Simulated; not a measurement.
# Calculated records

```cif
data_vru
_symmetry_space_group_name_H-M 'Pm-3m'
_symmetry_Int_Tables_number 221
_cell_length_a 2.9712
_cell_length_b 2.9712
_cell_length_c 2.9712
_cell_angle_alpha 90.000
_cell_angle_beta 90.000
_cell_angle_gamma 90.000
_cell_volume 26.23
loop_
_atom_site_label
_atom_site_type_symbol
_atom_site_symmetry_multiplicity
_atom_site_Wyckoff_symbol
_atom_site_fract_x
_atom_site_fract_y
_atom_site_fract_z
_atom_site_occupancy
V1 V 1 b 0.50000 0.50000 0.50000 1
Ru1 Ru 1 a 0.00000 0.00000 0.00000 1
_calc_subject 'VRu (Pm-3m): relaxing the cell for a phonon run'
_calc_method 'DFT PBEsol, scalar-relativistic, plane waves, PAW; PAW set soft_1'
_calc_program 'unnamed code'
_calc_settings_of_one_run 'cutoff 420 eV, 16×16×16 k-mesh, Gaussian occupations, smearing width 0.15 eV, collinear spin, PAW set soft 1, starting moments 0.3 0 μB'
_calc_cost '3 runs, 27 s in all on 4 threads of Arm Neoverse V1, shared host (the runs of this entry)'
_calc_notes 'The program’s warnings: seeded moment not kept. Some magnetic starts kept moments in single points, but the one carried on lost them, and the others were not relaxed, so the runs shown are non-magnetic; if the real compound is magnetic, its cell and modes can differ much. The magnetic state is the one that the run reached from its starting moments; a lower one was not ruled out. The PAW files were made for PBE and serve the other functionals too.'
_calc_space_group_after_relaxation_within_0p01_a 'Pm-3m'
_calc_lattice_constant_a '2.971 Å'
_calc_lattice_constant_b '2.971 Å'
_calc_lattice_constant_c '2.971 Å'
_calc_volume_per_atom '13.1 Å³'
```

[Logs are printed without paths, hosts, clocks, repeated set-up lines and the standing remarks that a program may print on its own settings, such as how far it seeks lower states.]

[Hosts, paths, dates, database ids (printed as entryN), source tags and the programs' standing remarks are cut or masked in the printed files.]
